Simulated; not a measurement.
# Charge state −1 of Si_N in AlN (P6_3mc), part 2 of 2

Aim: the structure, spin and electronic states of Si_N in AlN (P6_3mc) with charge −1. The model is a cell of 72 host atoms with 1 N taken out and 1 Si put in.

Plane-wave PAW DFT, r2SCAN; relaxation and single points of a defect supercell at fixed charge in a uniform background.

So far: The starting structure; Relaxing the atoms, r2SCAN.

**2. Relaxing the atoms, r2SCAN (continued)**

Level of this step: plane-wave PAW DFT, r2SCAN; relaxation of all atoms of a defect supercell at fixed charge in a uniform background; PAW set soft_1.

Relaxation path:

| step | energy less that of the first step (eV) | largest force component (eV/Å) |
| --- | --- | --- |
| 1 | 0.0000 | 10.3364 |
| 2 | -5.9327 | 2.2779 |
| 3 | -7.4729 | 0.4129 |
| 4 | -7.4984 | 0.2940 |
| 5 | -7.5040 | 0.0575 |
| 6 | -7.5018 | 0.0710 |
| 7 | -7.5045 | 0.0071 |

Relaxation step 6 was tried and not accepted.

The atoms that moved most (Å, from the sites as typed, ahead of the random displacement, the mean shift of all atoms taken out):

| atom | dx | dy | dz | length |
| --- | --- | --- | --- | --- |
| Al33 | 0.002 | -0.001 | -0.357 | 0.357 |
| Al34 | -0.212 | 0.123 | 0.125 | 0.275 |
| Al26 | 0.001 | -0.244 | 0.125 | 0.274 |
| Al58 | 0.211 | 0.121 | 0.124 | 0.273 |
| Al37 | 0.000 | 0.000 | -0.167 | 0.167 |
| N28 | 0.003 | -0.066 | -0.145 | 0.160 |
| N60 | 0.059 | 0.031 | -0.145 | 0.159 |
| N36 | -0.051 | 0.030 | -0.144 | 0.156 |

The largest force component ends at 0.0071 eV/Å, within the tolerance of 0.02 eV/Å. The energy fell by 7.50 eV, counted from the randomly displaced start.

Neighbours of Si35 at the end:

```
atom  distance (Å)
Al34         2.169
Al26         2.171
Al58         2.172
Al33         2.222
Al37         2.946
  N3         3.178
 N67         3.178
 N11         3.180
 N27         3.180
 N43         3.180
 N59         3.180
 N36         3.190
 N28         3.198
 N60         3.198
 N40         3.238
```

**3. Single point**

The relaxed structure is kept and the sampling changed to a 2×2×2 shifted mesh. This run also reports how far each state near the gap is spread.

The sampling is now a 2×2×2 shifted mesh.

qm1.point/input.yaml

```yaml
crystal:
  checkpoint: "../qm1.relax.run"
  host: checkpoint
total_charge: -1
basis:
  ecutwfc: 500
  xc_grid: 2
hamiltonian:
  xc: r2scan
  pseudopotentials: { kind: paw, paw: { folder: soft_1 } }
kpoints:
  mp_grid: { grid: [2, 2, 2], shift: [0.5, 0.5, 0.5] }
scf:
  occupations: { method: fermi_dirac, width: 0.01 }
  max_iter: 60
output:
  forces: true
  eigenvalues: true
  charged_corrections:
    epsilon: [4.49, 4.49, 4.72]
    static_epsilon: [8.15, 8.15, 9.65]
    defect_position: [0.555556, 0.444444, 0.440398]
  eigenstates: { localisation: true }
  populations: true
  band_densities: [{ bands: [v1, v1] }, { bands: [c1, c1] }]
  write_density: true
  write_potential: true
  volumetric_format: npy
checkpoint:
  read: "../qm1.relax.run"
  write: "../qm1.point.run"
  compress: false
  write_wavefunctions: false
  write_every: 100000
```

Launch:

```bash
dft run input.yaml --threads 4 --pin off --max-ram 7536MiB --backend cpu --events-out ev --progress --plain --runs-dir out
```

Numbers of over 12 decimals in the logs are rounded to 6 here.

Output:

```text
[...]
crystal.checkpoint: the structure is that of <dir>, a `relax` run, at its step 7: its result, under r2scan at a charge of -1 e; 72 atoms read, 0 with a starting moment; crystal.structure_sha256 for this input is
[...]
Crystal: 72 atoms, lattice volume = 748.907 Å³
Basis set: ecut = 500 eV, 18913 PW (Γ), exchange–correlation on 144×144×150 points (8 copies of the dense FFT grid, shifted against one another)
Bands: 216, of which v1, the nominal top of the filled ones, is band 144 counted from 1 (143 counted from 0)
Symmetry: 1 space group operations
[...]
k-points: 4 of 8 (time reversal used)
[...]
Stability of the state it starts from, as read at its close in the unpolarized treatment: not read negative (Ritz values of 1 − χ₀K, real part plus size of imaginary part, from 0.96 to 1.6, by its mixing steps under no symmetry)
[...]
SCF iter   6: F=-33660.922019 eV  HF=-33660.922019 eV  |F-HF|=9.21e-9  |Δ(HF+E_count)|=   3.36e-7  Δρ=3.09e-6  dr2=5.02e-8  dr2_τ=5.27e-9  ethr=3.47e-11  ⟨swp⟩=11.8  Hψ=5703  notcnv=0
SCF 1 converged in 6 iterations: F = -33660.922019 eV  dr2 = 5.02e-8
[...]
SCF converged after 6 iterations
Free energy (F): -33660.922019 eV
[...]
Internal energy: -33660.922019 eV  (E = F + TS)
E sigma→0 (E₀):  -33660.922019 eV
Fermi energy:    10.887284 eV
[...]
--- Forces (eV/Å), atoms counted from 1 ---
  atom   1  Al     0.02110509    -0.02725699    -0.03079486
  atom   2  Al    -0.04402581     0.02465303    -0.01983901
  atom   3  N      0.06503166    -0.09265415     0.03816176
  [... 7 atoms left out ...]
  atom  11  N      0.04116043    -0.00792133     0.01766493
  [... 14 atoms left out ...]
  atom  26  Al    -0.04183328     0.03308798    -0.02928769
  atom  27  N      0.04329237    -0.01979690     0.01778751
  [... 5 atoms left out ...]
  atom  33  Al     0.02690736    -0.01476610    -0.01898103
  atom  34  Al    -0.01146964     0.00807577    -0.03048866
  atom  35  Si     0.03365377    -0.01673988     0.05540536
  [... 1 atom left out ...]
  atom  37  Al     0.03270095    -0.01565236    -0.02296296
  [... 20 atoms left out ...]
  atom  58  Al    -0.04808007     0.01542170    -0.02912869
  atom  59  N      0.03567463    -0.02556277     0.02437719
  [... 13 atoms left out ...]
  max |Σ_I F_I| component: 8.44e-3 eV/Å
[...]
F Makov-Payne    = n/a  (the rows are of the electrons' constant alone; dft place-levels tells what screens the charge)
[...]
--- Band table (eV) ---
[...]
[... further k-points left out ...]
--- Löwdin populations: 72 sites ---
  site symbol       q [e]
     0     Al      1.8578
     1     Al      1.8502
     2      N      6.0778
  [... 7 atoms left out ...]
    10      N      6.0777
  [... 14 atoms left out ...]
    25     Al      2.0618
    26      N      6.0777
  [... 5 atoms left out ...]
    32     Al      2.0457
    33     Al      2.0629
    34     Si      4.8810
  [... 1 atom left out ...]
    36     Al      1.8670
  [... 20 atoms left out ...]
    57     Al      2.0618
    58      N      6.0777
  [... 13 atoms left out ...]
  spilling = 0.008595 (of n_electrons = 288.000000)
--- Band densities, each state counted as filled ---
  window                                       electrons  max residual (eV)  cut levels
  bands: [v1, v1]                               2.000000             2.7e-9           0
  bands: [c1, c1]                               2.000000             8.5e-5           0
```

Run time: 88 s. Hardware: 4 threads of Arm Neoverse V1, shared host; peak memory 3.9 GiB; 5.5 min of CPU time.

Under r2SCAN at a 2×2×2 shifted mesh the largest force component on this structure is 0.11 eV/Å, so it isn't at rest in these settings.

States next to the filling edge at the first k-point, on the run's own zero (eigenstates.tsv). The participation number counts the atoms that a state is spread over, of 72; bands count from 0.

```csv
spin,band,energy (eV),occupation,participation,largest share on,share
both,138,6.583,2.00,39.3,N12,0.05
both,139,6.602,2.00,30.8,N39,0.11
both,140,6.692,2.00,40.1,N39,0.07
both,141,8.823,2.00,6.3,Si35,0.35
both,142,8.926,2.00,5.4,Si35,0.38
both,143,9.113,2.00,5.5,Si35,0.38
both,144,12.724,0.00,50.7,Al10,0.04
both,145,12.825,0.00,60.5,Si35,0.04
both,146,13.026,0.00,56.9,Al58,0.05
both,147,13.080,0.00,65.9,Al34,0.02
both,148,13.143,0.00,65.5,Al26,0.03
```

Under r2SCAN at the first k-point of a 2×2×2 shifted mesh, the highest filled state is spread over 6 of 72 atoms, and the lowest empty one, 3.61 eV above it, is spread over 51 of 72 atoms.

Valence electrons by atom (Löwdin), nearest atoms first, with the excess over far atoms of the same element, which can also hold differences between inequivalent host sites (the log counts sites from 0):

```
atom  distance from the centre (Å)  electrons  excess
Si35                          0.03      4.881       -
Al26                          2.15      2.062   0.190
Al34                          2.16      2.063   0.191
Al58                          2.16      2.062   0.190
Al33                          2.25      2.046   0.174
Al37                          2.92      1.867  -0.005
  N3                          3.17      6.078   0.000
 N27                          3.17      6.078   0.000
```

Smooth density of the highest filled band in the ac plane at fractional y = 0.444, through the centre, with atoms of Al and N and Si within 0.45 Å of it.

Ten steps, logarithmic in the rise over the least value, from '0' (0.00 Å⁻³) to '9' (0.12 Å⁻³), each cell a mean:
```
00000121000000000000001110
00000121000000000000001200
00000110000000000000001110
00000000000000000000000000
00000000000000000000000000
00000000000000000000000000
00000000001100000110000000
00000000001100000011000000
00000000001111001110000000
00000000013443024442000000
11111011136775246765201001
33343244257897468986334324
54467687358998679997358776
54468798347998679986269887
33345355236887568875235444
21121022025665346654112112
00000000013443124432000000
00000000001122012110000000
00000000001100000010000000
00000000001110000111000000
00000000000000000000000000
00000000000000000000000000
00000000000000000000000000
00000000000000000000000000
```
Columns run along a (9.3 Å), rows up along c (10.0 Å). Atoms in or near the plane, at fractional coordinates: Al at (0.23, 0.25), N at (0.22, 0.44), Al at (0.22, 0.75), N at (0.22, 0.94), Al at (0.56, 0.21), Si at (0.56, 0.44), Al at (0.56, 0.73), N at (0.56, 0.93), Al at (0.89, 0.25), N at (0.90, 0.44), Al at (0.89, 0.75), N at (0.89, 0.94).

Smooth density of the lowest empty band in the ac plane at fractional y = 0.444, through the centre, with atoms of Al and N and Si within 0.45 Å of it.

Values in units of 1e-2 Å⁻³, 13 rows by 16 columns, each cell a mean:
```
0.1 0.1 0.4 1.3 0.4 0.1 0.2 0.2 2.0 2.6 0.3 0.2 0.1 0.3 1.2 0.6
0.2 0.2 0.1 0.4 0.2 0.2 0.3 0.2 0.7 0.9 0.2 0.3 0.2 0.1 0.4 0.2
0.5 0.5 0.3 0.1 0.1 0.2 0.3 0.5 0.4 0.4 0.6 0.4 0.2 0.1 0.0 0.3
0.2 0.2 0.2 0.1 0.1 0.0 0.1 0.3 0.2 0.2 0.3 0.1 0.1 0.1 0.1 0.2
0.1 0.1 0.1 0.2 0.2 0.0 0.0 0.1 0.2 0.2 0.1 0.1 0.1 0.2 0.2 0.1
0.2 0.2 0.1 0.1 0.1 0.1 0.1 0.1 0.1 0.1 0.1 0.2 0.2 0.1 0.1 0.1
0.1 0.2 0.4 1.4 0.7 0.1 0.1 0.1 0.1 0.0 0.1 0.1 0.1 0.7 1.6 0.5
0.0 0.0 0.3 0.9 0.7 0.1 0.1 0.1 0.1 0.1 0.1 0.0 0.1 0.5 1.0 0.4
0.1 0.1 0.1 0.1 0.1 0.1 0.1 0.1 0.2 0.2 0.1 0.1 0.1 0.1 0.1 0.1
0.1 0.1 0.1 0.1 0.1 0.1 0.0 0.1 0.1 0.1 0.2 0.2 0.2 0.1 0.1 0.1
0.0 0.1 0.1 0.1 0.1 0.1 0.0 0.1 0.3 0.3 0.1 0.1 0.1 0.1 0.1 0.1
0.2 0.2 0.2 0.1 0.1 0.1 0.2 0.5 1.0 1.0 0.6 0.2 0.1 0.1 0.1 0.2
0.3 0.3 0.1 0.1 0.1 0.2 0.4 0.3 0.3 0.3 0.3 0.5 0.3 0.1 0.1 0.1
```
Columns run along a (9.3 Å), rows up along c (10.0 Å). Atoms in or near the plane, at fractional coordinates: Al at (0.23, 0.25), N at (0.22, 0.44), Al at (0.22, 0.75), N at (0.22, 0.94), Al at (0.56, 0.21), Si at (0.56, 0.44), Al at (0.56, 0.73), N at (0.56, 0.93), Al at (0.89, 0.25), N at (0.90, 0.44), Al at (0.89, 0.75), N at (0.89, 0.94).

Electrostatic potential energy in the ac plane at fractional y = 0.444, through the centre, with atoms of Al and N and Si within 0.45 Å of it. With pseudopotentials it is smooth inside the atoms' cores, unlike the true potential.

Ten even steps from '_' (-30 eV) to '@' (12 eV), each cell a mean:
```
%%####%%==____==%%##**####--__..**%%##**%%##..__..##
@@%%%%%%--____--%%%%%%%%##..____++%%%%%%%%**______**
@@@@@@@@##----##@@@@@@@@@@++::--%%@@@@@@@@%%++--++%%
@@@@@@%%##****##%%@@@@@@@@%%##%%%%@@@@@@@@%%##**##%%
%%@@@@##++####++##@@@@@@##********%%@@@@%%****##****
%%@@%%****@@@@****%%@@%%****@@%%++##@@@@%%++%%@@%%++
%%@@%%##**%%%%**##@@@@%%**##@@@@++##@@@@%%++##%%##++
@@@@@@%%**++++**%%@@@@@@##++******%%@@@@@@##**++**##
@@@@@@@@%%%%%%%%@@@@@@@@%%######%%@@@@@@@@@@%%%%%%@@
@@@@@@@@@@@@@@@@@@@@@@@@@@@@@@@@@@@@@@@@@@@@@@@@@@@@
%%##%%%%@@@@@@@@%%%%%%@@@@@@@@@@@@@@%%%%%%@@@@@@@@@@
##**##%%%%**##%%%%%%%%%%%%**====##%%%%%%%%%%##**##%%
%%####%%--____++%%%%%%%%++::==::--%%%%%%%%##::__..**
@@%%@@%%::____==@@@@@@%%++::##==::##@@@@@@##..____**
@@@@@@@@##--==##@@@@@@@@##--::::++%%@@@@@@@@++--==%%
@@@@@@@@%%****##@@@@@@@@@@##**##%%@@@@@@@@%%##**##%%
%%@@@@##++****++##@@@@@@%%##****%%@@@@@@%%****##****
%%@@@@##**@@@@##**%%@@@@##**####**%%@@@@##++@@@@##++
%%@@@@##++%%%%****%%@@%%**##@@@@**##@@@@%%++##%%##**
@@@@@@%%**++++**%%@@@@%%****%%##++##@@@@@@##**++**##
@@@@@@@@%%%%%%%%@@@@@@@@%%**++++##%%@@@@@@@@%%%%%%@@
@@@@@@@@@@@@@@@@@@@@@@@@@@%%%%%%%%@@@@@@@@@@@@@@@@@@
%%####%%@@@@@@@@@@%%%%%%@@@@@@@@@@%%%%%%%%@@@@@@@@@@
##****%%%%****%%%%##**##%%%%##%%@@%%##**%%%%##**##%%
```
Columns run along a (9.3 Å; values clipped at the 3rd and 97th percentile), rows up along c (10.0 Å). Atoms in or near the plane, at fractional coordinates: Al at (0.23, 0.25), N at (0.22, 0.44), Al at (0.22, 0.75), N at (0.22, 0.94), Al at (0.56, 0.21), Si at (0.56, 0.44), Al at (0.56, 0.73), N at (0.56, 0.93), Al at (0.89, 0.25), N at (0.90, 0.44), Al at (0.89, 0.75), N at (0.89, 0.94).

From the caveats of place-levels on the r2SCAN run of this state at a 2×2×2 shifted mesh, each cut to its opening words:

- charge −1: it parts from the run at its places by a charge that spreads by about 1.5 Å along one vector (1.4 Å or more is wide), by its potential at epsilon [4.49, 4.49, [...]
- charge −1: its alignment with the host at atomic sites is doubtful: the mean over the far sites moves by +0.0584 eV from their farther parts to their nearer, more than [...]
- charge −1: its displacements don't fall off away from the defect: farther atoms stand 0.033 Å off the host's places

**4. Results**

```yaml
charge: −1
total_moment: none, the run has no spin polarisation
energy_gained_in_the_first_finished_relaxation_of_this_state_as_set_up: 7.50 eV, from the randomly displaced start
largest_displacement_from_the_ideal_sites: 0.36 Å
neighbours_of_si35: Al 2.17, Al 2.17, Al 2.17, Al 2.22, Al 2.95, N 3.18, N 3.18, N 3.18, N 3.18, N 3.18, N 3.18, N 3.19, N 3.20, N 3.20 Å
move_of_si35_off_its_site: 0.03 Å
highest_filled_state_at_the_first_k_point: spread over 6 of 72 atoms
lowest_empty_state_at_the_first_k_point: 3.61 eV above it, spread over 51 of 72 atoms
```

In words: At charge −1 the cell relaxes by 7.50 eV from its start (a figure that depends in part on that start) in its first finished relaxation; after the last one (r2SCAN) atoms stand up to 0.36 Å from the ideal sites; at the first k-point the highest filled state is spread over 6 of 72 atoms and the lowest empty one lies 3.61 eV above it. place-levels (r2SCAN) holds charge −1 at 0 μB, and puts (0/−1) at 2.49 eV above the valence top, with a gap of 4.88 eV. The energy fell by 7.504 eV from the randomly displaced start; against the sites as typed, Al33 ends farthest off, by 0.36 Å, once the mean shift is taken out. Against a neutral run at the same places, place-levels reads the difference in charge as wide (1.50 Å where it is widest against the cell, wide from 1.40 Å); the carrier so read can be that of either run. What this leaves open: r2SCAN makes the gap too small and tends to spread out bound carriers; force components of up to 0.11 eV/Å remain in a run at the final settings.

[Logs are printed without paths, hosts, clocks, repeated set-up lines and the standing remarks that a program may print on its own settings, such as how far it seeks lower states.]

[Hosts, paths, dates, database ids (printed as entryN), source tags and the programs' standing remarks are cut or masked in the printed files.]

[A defect's name tells the site on which it was built; relaxed atoms can leave that site.]

[For some hosts the program warned that the k-mesh of the response run may be too coarse for force constants and the static dielectric constant; such warnings are not shown here.]
